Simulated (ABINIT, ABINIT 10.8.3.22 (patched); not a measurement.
# MgO (Fm-3m): one start, several treatments of the self-energy

Aim: compare treatments of exchange, screening and correlation for the gap of MgO (Fm-3m).

Calculated with ABINIT 10.8.3.22 (patched build); PBE and many-body steps on it, plane waves.

**The experiments to reproduce.**

- Gap 7.83 eV: direct gap at Gamma, low temperature; bulk crystal (literature value) (quoted in “The Band-Gap Studies of Short-Period CdO/MgO Superlattices”, 2021, pmc:8035356).

### 1. The starting structure

Symmetry: Fm-3m, No. 225, cubic system. Conventional cell: a = 4.194 Å, b = 4.194 Å, c = 4.194 Å, α = 90.00°, β = 90.00°, γ = 90.00°. Nearest to Mg lie 6 O at 2.10 Å. Nearest to O lie 6 Mg at 2.10 Å. Farther neighbours and most contacts between anions are not listed.

The cell and positions are those that the Materials Project relaxed with its own functionals (PBE, PBE+U or r2SCAN), kept fixed.

### 2. Empty states on the mesh, 4×4×4 mesh, 37 bands

This step: ABINIT 10.8.3.22 (patched build); DFT, PBE, plane waves, norm-conserving pseudopotentials.

The sums over transitions need many empty states on a uniform mesh; this step solves for them.

Contents of run.abi:

```
acell 3*1.0 Angstrom
rprim 
  -0.000000000000 2.097001392700 2.097001392700
  2.097001392700 -0.000000000000 2.097001392700
  2.097001392700 2.097001392700 -0.000000000000
ntypat 2
znucl 12 8
natom 2
typat 1 2
xred 
  0.000000000000 0.000000000000 0.000000000000
  0.500000000000 0.500000000000 0.500000000000
pp_dirpath "pseudos"
pseudos "Mg.upf, O.upf"
ecut 38
ngkpt 4 4 4
nshiftk 1
shiftk 0 0 0
kptopt 1
chksymbreak 0
iscf -2
irdden 1
istwfk *1
nband 37
nbdbuf 4
tolwfr 1e-09
nstep 60
prtvol 0
indata_prefix "in"
outdata_prefix "out"
tmpdata_prefix "tmp"
```

Started as:

```console
$ abinit run.abi > log
```

Numbers of over 12 decimals in the logs are rounded to 6 here.

What it wrote:

```text
.Version 10.8.3.22 of ABINIT. v10.8.2 released Aug 2026.

 Symmetries : space group Fm -3 m (#225); Bravais cF (face-center cubic)
[... echo of the input left out ...]
== DATASET  1 ==================================================================
-   mpi_nproc: 1, omp_nthreads: -1 (-1 if OMP is not activated)

--- !DatasetInfo
iteration_state: {dtset: 1, }
dimensions: {natom: 2, nkpt: 8, mband: 37, nsppol: 1, nspinor: 1, nspden: 1, mpw: 1411, }
cutoff_energies: {ecut:  38.0, pawecutdg:  -1.0, }
[...]
1.08114    1.08114    1.59906    1.59906    1.59906    1.62719    2.05588    2.05588
   2.05588    2.25286    2.25286    2.28687    2.28687    2.28687    2.43490    2.62740
   2.62740    2.86865    2.86878    2.86890    2.91451
 prteigrs : prtvol=0 or 1, do not print more k-points.

== END DATASET(S) ==============================================================
================================================================================

 -outvars: echo values of variables after computation  --------
            nband          37
             nkpt           8
          spgroup         225
 [... the other variables as echoed above ...]

 Calculation completed.
```

It took 6 s on 1 MPI rank of Arm Neoverse V1, shared host; peak memory 0.06 GiB.

Numbers from this step:

| Quantity | Value |
| --- | --- |
| gap | 4.895 eV |
| k of the valence top | 0, 0, 0 |
| k of the conduction bottom | 0, 0, 0 |
| least direct gap | 4.895 eV |
| k points computed | 8 |
| lowest point of the top converged band, above the valence top | 60.2574 eV |

On this mesh the gap is 4.895 eV.

The density comes from a self-consistent run that is not shown.

### 3. Screening, 4×4×4 mesh, 33 bands, screening to 152.4 eV

The RPA dielectric matrix is built and inverted for each q.

This step: RPA screening on PBE, plane waves, norm-conserving pseudopotentials.

Changes to run.abi since step 2:

```diff
@@ -20,10 +20,11 @@
 chksymbreak 0
-iscf -2
-irdden 1
 istwfk *1
-nband 37
-nbdbuf 4
-tolwfr 1e-09
-nstep 60
-prtvol 0
+occopt 1
+irdwfk 1
+optdriver 3
+nband 33
+ecuteps 5.6
+inclvkb 2
+awtr 1
+symchi 1
 indata_prefix "in"
```

Started as:

```console
$ abinit run.abi > log
```

What it wrote:

```text
.Version 10.8.3.22 of ABINIT. v10.8.2 released Aug 2026.

 Symmetries : space group Fm -3 m (#225); Bravais cF (face-center cubic)
[... echo of the input left out ...]
== DATASET  1 ==================================================================
-   mpi_nproc: 1, omp_nthreads: -1 (-1 if OMP is not activated)

--- !DatasetInfo
iteration_state: {dtset: 1, }
dimensions: {natom: 2, nkpt: 8, mband: 33, nsppol: 1, nspinor: 1, nspden: 1, mpw: 1411, }
cutoff_energies: {ecut:  38.0, pawecutdg:  -1.0, }
electrons: {nelect:   1.60000000E+01, charge:   0.00000000E+00, occopt:   1.00000000E+00, tsmear:   1.00000000E-02, }

 SCREENING: Calculation of the susceptibility and dielectric matrices

 Based on a program developped by R.W. Godby, V. Olevano, G. Onida, and L. Reining.
 Incorporated in ABINIT by V. Olevano, G.-M. Rignanese, and M. Torrent.
.Using double precision arithmetic ; gwpc =  8

[... cell and pseudopotentials left out ...]
--------------------------------------------------------------------------------

 ==== K-mesh for the wavefunctions ====
 Number of points in the irreducible wedge :     8
[... list of points left out ...]
 Together with 48 symmetry operations and time-reversal symmetry
 yields    64 points in the full Brillouin Zone.

 ==== Q-mesh for the screening function ====
 Number of points in the irreducible wedge :     8
[... list of points left out ...]
 Together with 48 symmetry operations and time-reversal symmetry
 yields    64 points in the full Brillouin Zone.

 setmesh: FFT mesh size selected  =    24x   24x   24
          total number of points  =        13824

 vcoul_init : cutoff-mode = AUXILIARY_FUNCTION
 q-points for optical limit:   1
     1)      0.000010    0.000020    0.000030

- screening: taking advantage of time-reversal symmetry
- Maximum band index for partially occupied states nbvw = 8
- Remaining bands to be divided among processors   nbcw = 25
- Number of bands treated by each node ~25

 Number of electrons calculated from density =   16.0000; Expected =   16.0000
 average of density, n =  0.128557
 r_s =    1.2291
 omega_plasma =   34.5863 [eV]

 calculating chi0 at frequencies [eV] :
  1    0.000000E+00    0.000000E+00
  2    0.000000E+00    3.458631E+01

--------------------------------------------------------------------------------
  q-point number  1        q = ( 0.000000, 0.000000, 0.000000) [r.l.u.]
--------------------------------------------------------------------------------
[... chi0 elements left out ...]
 For q-point:  0.000010 0.000020 0.000030
  dielectric constant =   3.1896
  dielectric constant without local fields =   3.3956

  Average fulfillment of the sum rule on Im[epsilon] for q-point    1 :     36.86  [%]
[... wings left out ...]
  q-point number  2        q = ( 0.250000, 0.000000, 0.000000) [r.l.u.]
--------------------------------------------------------------------------------
[... chi0 elements left out ...]
  Average fulfillment of the sum rule on Im[epsilon] for q-point    2 :     54.84  [%]

 [... 6 further q-points ...]
```

Wall time 7.8 s (1 MPI rank); peak memory 0.12 GiB.

Numbers from this step:

```yaml
eps_infinity_with_local_fields_on_this_mesh_along_the_program_s_q_direction: 3.190
the_same_without_local_fields: 3.396
plasma_frequency: 34.59 eV
plane_waves_in_the_screening_matrix: 65
```

Local fields lower ε∞ by 6 %. On a Γ-centred mesh this coarse the value itself is usually too large, while a short band sum pulls it down.

### 4. G0W0, Godby-Needs plasmon pole

The self-energy is evaluated for the states that the input lists, and the levels follow from it, in one-shot runs by the linearised quasiparticle equation.

This step: G0W0 on PBE, plane waves, norm-conserving pseudopotentials.

Changes to run.abi since step 3:

```diff
@@ -23,8 +23,15 @@
 irdwfk 1
-optdriver 3
+optdriver 4
 nband 33
+gwcalctyp 0
+ecutsigx 38
+symsigma 1
+nkptgw 1
+kptgw 
+  0.0000000000 0.0000000000 0.0000000000
+bdgw 
+  6 12
 ecuteps 5.6
-inclvkb 2
-awtr 1
-symchi 1
+irdscr 1
+ppmodel 1
 indata_prefix "in"
```

Started as:

```console
$ abinit run.abi > log
```

What it wrote:

```text
.Version 10.8.3.22 of ABINIT. v10.8.2 released Aug 2026.

 Symmetries : space group Fm -3 m (#225); Bravais cF (face-center cubic)
[... echo of the input left out ...]
== DATASET  1 ==================================================================
-   mpi_nproc: 1, omp_nthreads: -1 (-1 if OMP is not activated)

--- !DatasetInfo
iteration_state: {dtset: 1, }
dimensions: {natom: 2, nkpt: 8, mband: 33, nsppol: 1, nspinor: 1, nspden: 1, mpw: 1411, }
cutoff_energies: {ecut:  38.0, pawecutdg:  -1.0, }
electrons: {nelect:   1.60000000E+01, charge:   0.00000000E+00, occopt:   1.00000000E+00, tsmear:   1.00000000E-02, }

 SIGMA: Calculation of the GW corrections

 Based on a program developped by R.W. Godby, V. Olevano, G. Onida, and L. Reining.
 Incorporated in ABINIT by V. Olevano, G.-M. Rignanese, and M. Torrent.
.Using double precision arithmetic ; gwpc =  8

[... cell and pseudopotentials left out ...]
--------------------------------------------------------------------------------

 ==== K-mesh for the wavefunctions ====
 Number of points in the irreducible wedge :     8
[... list of points left out ...]
 Together with 48 symmetry operations and time-reversal symmetry
 yields    64 points in the full Brillouin Zone.

 ==== Q-mesh for screening function ====
 Number of points in the irreducible wedge :     8
[... list of points left out ...]
 Together with 48 symmetry operations and time-reversal symmetry
 yields    64 points in the full Brillouin Zone.

 vcoul_init : cutoff-mode = AUXILIARY_FUNCTION
 q-points for optical limit:   1
     1)      0.000010    0.000020    0.000030
 setmesh: FFT mesh size selected  =    32x   32x   32
          total number of points  =        32768

 Number of electrons calculated from density =   16.0000; Expected =   16.0000
 average of density, n =  0.128557
 r_s =    1.2291
 omega_plasma =   34.5863 [eV]

 === KS Band Gaps ===
  >>>> For spin  1
   Minimum direct gap =   4.8948 [eV], located at k-point      :   0.0000  0.0000  0.0000
   Fundamental gap    =   4.8948 [eV], Top of valence bands at :   0.0000  0.0000  0.0000
                                       Bottom of conduction at :   0.0000  0.0000  0.0000
 SIGMA fundamental parameters:
 PLASMON POLE MODEL  1
 number of plane-waves for SigmaX                 1411
 number of plane-waves for SigmaC and W             65
 number of plane-waves for wavefunctions          1411
 number of bands                                    33
 number of independent spin polarizations            1
 number of spinorial components                      1
 number of k-points in IBZ                           8
 number of q-points in IBZ                           8
 number of symmetry operations                      48
 number of k-points in BZ                           64
 number of q-points in BZ                           64
 number of frequencies for dSigma/dE                 9
 frequency step for dSigma/dE [eV]                0.25
 number of omega for Sigma on real axis              0
 max omega for Sigma on real axis  [eV]           0.00
 zcut for avoiding poles [eV]                     0.10

 EPSILON^-1 parameters (SCR file):
 dimension of the eps^-1 matrix on file             65
 dimension of the eps^-1 matrix used                65
 number of plane-waves for wavefunctions          1411
 number of bands                                    33
 number of q-points in IBZ                           8
 number of frequencies                               2
 number of real frequencies                          1
 number of imag frequencies                          1

 matrix elements of self-energy operator (all in [eV])

 Perturbative Calculation

--- !SelfEnergy_ee
iteration_state: {dtset: 1, }
kpoint     : [   0.000,    0.000,    0.000, ]
spin       : 1
KS_gap     :    4.895
QP_gap     :    7.007
Delta_QP_KS:    2.112
data: !SigmaeeData |
     Band     E0 <VxcDFT>   SigX SigC(E0)      Z dSigC/dE  Sig(E)    E-E0       E
        6   4.841 -20.158 -25.612   4.366   0.810  -0.234 -21.040  -0.882   3.958
        7   4.841 -20.158 -25.612   4.366   0.810  -0.234 -21.040  -0.882   3.958
        8   4.841 -20.158 -25.612   4.366   0.810  -0.234 -21.040  -0.882   3.958
        9   9.736 -13.556  -8.781  -3.340   0.857  -0.167 -12.326   1.230  10.966
       10  20.877  -9.636  -3.703  -4.227   0.869  -0.151  -8.153   1.484  22.361
       11  20.877  -9.636  -3.703  -4.227   0.869  -0.151  -8.153   1.484  22.361
       12  20.877  -9.636  -3.703  -4.227   0.869  -0.151  -8.153   1.484  22.361

== END DATASET(S) ==============================================================
================================================================================

 -outvars: echo values of variables after computation  --------
           etotal      0.0000000000E+00
            nband          33
             nkpt           8
          spgroup         225
 [... the other variables as echoed above ...]

 Calculation completed.
```

The job ended after 2.5 s (1 MPI rank; peak memory 0.13 GiB).

Numbers from this step:

```yaml
g0w0_gap_on_the_points_computed: 7.008 eV
starting_gap_on_the_mesh: 4.895 eV
k_of_the_valence_top: 0, 0, 0
k_of_the_conduction_bottom: 0, 0, 0
z_at_the_valence_top: 0.81
z_at_the_conduction_bottom: 0.857
least_direct_g0w0_gap_on_the_computed_points: 7.008 eV
```

The gap on the mesh goes from 4.89 eV to 7.01 eV, a correction of +2.11 eV.

### 5. G0W0, Hybertsen-Louie plasmon pole

Changes to run.abi since step 4:

```diff
@@ -35,3 +35,3 @@
 irdscr 1
-ppmodel 1
+ppmodel 2
 indata_prefix "in"
```

Started as:

```console
$ abinit run.abi > log
```

What it wrote:

```text
.Version 10.8.3.22 of ABINIT. v10.8.2 released Aug 2026.

 Symmetries : space group Fm -3 m (#225); Bravais cF (face-center cubic)
[... echo of the input left out ...]
== DATASET  1 ==================================================================
-   mpi_nproc: 1, omp_nthreads: -1 (-1 if OMP is not activated)

--- !DatasetInfo
iteration_state: {dtset: 1, }
dimensions: {natom: 2, nkpt: 8, mband: 33, nsppol: 1, nspinor: 1, nspden: 1, mpw: 1411, }
cutoff_energies: {ecut:  38.0, pawecutdg:  -1.0, }
electrons: {nelect:   1.60000000E+01, charge:   0.00000000E+00, occopt:   1.00000000E+00, tsmear:   1.00000000E-02, }

 SIGMA: Calculation of the GW corrections

 Based on a program developped by R.W. Godby, V. Olevano, G. Onida, and L. Reining.
 Incorporated in ABINIT by V. Olevano, G.-M. Rignanese, and M. Torrent.
.Using double precision arithmetic ; gwpc =  8

[... cell and pseudopotentials left out ...]
--------------------------------------------------------------------------------

 ==== K-mesh for the wavefunctions ====
 Number of points in the irreducible wedge :     8
[... list of points left out ...]
 Together with 48 symmetry operations and time-reversal symmetry
 yields    64 points in the full Brillouin Zone.

 ==== Q-mesh for screening function ====
 Number of points in the irreducible wedge :     8
[... list of points left out ...]
 Together with 48 symmetry operations and time-reversal symmetry
 yields    64 points in the full Brillouin Zone.

 vcoul_init : cutoff-mode = AUXILIARY_FUNCTION
 q-points for optical limit:   1
     1)      0.000010    0.000020    0.000030
 setmesh: FFT mesh size selected  =    32x   32x   32
          total number of points  =        32768

 Number of electrons calculated from density =   16.0000; Expected =   16.0000
[...]
number of q-points in BZ                           64
 number of frequencies for dSigma/dE                 9
 frequency step for dSigma/dE [eV]                0.25
 number of omega for Sigma on real axis              0
 max omega for Sigma on real axis  [eV]           0.00
 zcut for avoiding poles [eV]                     0.10

 EPSILON^-1 parameters (SCR file):
 dimension of the eps^-1 matrix on file             65
 dimension of the eps^-1 matrix used                65
 number of plane-waves for wavefunctions          1411
 number of bands                                    33
 number of q-points in IBZ                           8
 number of frequencies                               2
 number of real frequencies                          1
 number of imag frequencies                          1

 matrix elements of self-energy operator (all in [eV])

 Perturbative Calculation

--- !SelfEnergy_ee
iteration_state: {dtset: 1, }
kpoint     : [   0.000,    0.000,    0.000, ]
spin       : 1
KS_gap     :    4.895
QP_gap     :    7.298
Delta_QP_KS:    2.403
data: !SigmaeeData |
     Band     E0 <VxcDFT>   SigX SigC(E0)      Z dSigC/dE  Sig(E)    E-E0       E
        6   4.841 -20.158 -25.612   3.766   0.891  -0.122 -21.663  -1.505   3.335
        7   4.841 -20.158 -25.612   3.766   0.891  -0.122 -21.663  -1.505   3.335
        8   4.841 -20.158 -25.612   3.766   0.891  -0.122 -21.663  -1.505   3.335
        9   9.736 -13.556  -8.781  -3.783   0.904  -0.106 -12.659   0.897  10.633
       10  20.877  -9.636  -3.703  -4.512   0.909  -0.100  -8.344   1.293  22.170
       11  20.877  -9.636  -3.703  -4.512   0.909  -0.100  -8.344   1.293  22.170
       12  20.877  -9.636  -3.703  -4.512   0.909  -0.100  -8.344   1.293  22.170

== END DATASET(S) ==============================================================
================================================================================

 -outvars: echo values of variables after computation  --------
           etotal      0.0000000000E+00
            nband          33
             nkpt           8
          spgroup         225
 [... the other variables as echoed above ...]

 Calculation completed.
```

Wall time 2.4 s (1 MPI rank); peak memory 0.13 GiB.

Numbers from this step:

```yaml
g0w0_gap_on_the_points_computed: 7.298 eV
starting_gap_on_the_mesh: 4.895 eV
k_of_the_valence_top: 0, 0, 0
k_of_the_conduction_bottom: 0, 0, 0
z_at_the_valence_top: 0.891
z_at_the_conduction_bottom: 0.904
least_direct_g0w0_gap_on_the_computed_points: 7.298 eV
```

Against G0W0 in ABINIT (4×4×4 mesh, 33 bands, screening to 152.4 eV, Godby-Needs plasmon pole), the gap moves by +0.290 eV.

### 6. G0W0, von der Linden-Horsch plasmon pole

Changes to run.abi since step 5:

```diff
@@ -35,3 +35,3 @@
 irdscr 1
-ppmodel 2
+ppmodel 3
 indata_prefix "in"
```

Started as:

```console
$ abinit run.abi > log
```

What it wrote:

```text
.Version 10.8.3.22 of ABINIT. v10.8.2 released Aug 2026.

 Symmetries : space group Fm -3 m (#225); Bravais cF (face-center cubic)
[... echo of the input left out ...]
== DATASET  1 ==================================================================
-   mpi_nproc: 1, omp_nthreads: -1 (-1 if OMP is not activated)

--- !DatasetInfo
iteration_state: {dtset: 1, }
dimensions: {natom: 2, nkpt: 8, mband: 33, nsppol: 1, nspinor: 1, nspden: 1, mpw: 1411, }
cutoff_energies: {ecut:  38.0, pawecutdg:  -1.0, }
[...]
10  20.877  -9.636  -3.703  -4.444   0.917  -0.091  -8.271   1.365  22.242
       11  20.877  -9.636  -3.703  -4.444   0.917  -0.091  -8.271   1.365  22.242
       12  20.877  -9.636  -3.703  -4.444   0.917  -0.091  -8.271   1.365  22.242

== END DATASET(S) ==============================================================
================================================================================

 -outvars: echo values of variables after computation  --------
           etotal      0.0000000000E+00
            nband          33
             nkpt           8
          spgroup         225
 [... the other variables as echoed above ...]

 Calculation completed.
```

It took 2.2 s on 1 MPI rank; peak memory 0.13 GiB.

Numbers from this step:

| Property | Result |
| --- | --- |
| G0W0 gap on the points computed | 7.075 eV |
| starting gap on the mesh | 4.895 eV |
| k of the valence top | 0, 0, 0 |
| k of the conduction bottom | 0, 0, 0 |
| least direct G0W0 gap on the computed points | 7.075 eV |

Against G0W0 in ABINIT (4×4×4 mesh, 33 bands, screening to 152.4 eV, Godby-Needs plasmon pole), the gap moves by +0.067 eV.

### 7. G0W0, Engel-Farid plasmon pole

Changes to run.abi since step 6:

```diff
@@ -35,3 +35,3 @@
 irdscr 1
-ppmodel 3
+ppmodel 4
 indata_prefix "in"
```

Started as:

```console
$ abinit run.abi > log
```

What it wrote:

```text
.Version 10.8.3.22 of ABINIT. v10.8.2 released Aug 2026.

 Symmetries : space group Fm -3 m (#225); Bravais cF (face-center cubic)
[... echo of the input left out ...]
== DATASET  1 ==================================================================
-   mpi_nproc: 1, omp_nthreads: -1 (-1 if OMP is not activated)

--- !DatasetInfo
iteration_state: {dtset: 1, }
dimensions: {natom: 2, nkpt: 8, mband: 33, nsppol: 1, nspinor: 1, nspden: 1, mpw: 1411, }
cutoff_energies: {ecut:  38.0, pawecutdg:  -1.0, }
[...]
10  20.877  -9.636  -3.703  -4.308   0.880  -0.136  -8.205   1.432  22.308
       11  20.877  -9.636  -3.703  -4.308   0.880  -0.136  -8.205   1.432  22.308
       12  20.877  -9.636  -3.703  -4.308   0.880  -0.136  -8.205   1.432  22.308

== END DATASET(S) ==============================================================
================================================================================

 -outvars: echo values of variables after computation  --------
           etotal      0.0000000000E+00
            nband          33
             nkpt           8
          spgroup         225
 [... the other variables as echoed above ...]

 Calculation completed.
```

Wall time 2.2 s (1 MPI rank); peak memory 0.13 GiB.

This step gave:

- G0W0 gap on the points computed: 7.012 eV
- starting gap on the mesh: 4.895 eV
- k of the valence top: 0, 0, 0
- k of the conduction bottom: 0, 0, 0
- least direct G0W0 gap on the computed points: 7.012 eV

Against G0W0 in ABINIT (4×4×4 mesh, 33 bands, screening to 152.4 eV, Godby-Needs plasmon pole), the gap moves by +0.004 eV.

(Continued in part 2 of 2.)

[Paths, hosts, dates, memory and timing lines, banners, echoed tables and standing remarks are left out of the program output.]

[Logs are printed without paths, hosts, clocks, repeated set-up lines and the standing remarks that a program may print on its own settings, such as how far it seeks lower states.]

[Runs of the session that timed out or met a known fault of the program may be left out.]

[Hosts, paths, dates, database ids (printed as entryN), source tags and the programs' standing remarks are cut or masked in the printed files.]

[G0W0 gaps are taken among the corrected bands and points alone; a level outside them can change the order at an edge.]

[Where the unnamed code stands beside ABINIT at settings called matched, ABINIT's density can come from a denser mesh and the files from another edition; pairs whose starting gaps differed by over 0.03 eV were left out, so agreement reads better than it is.]
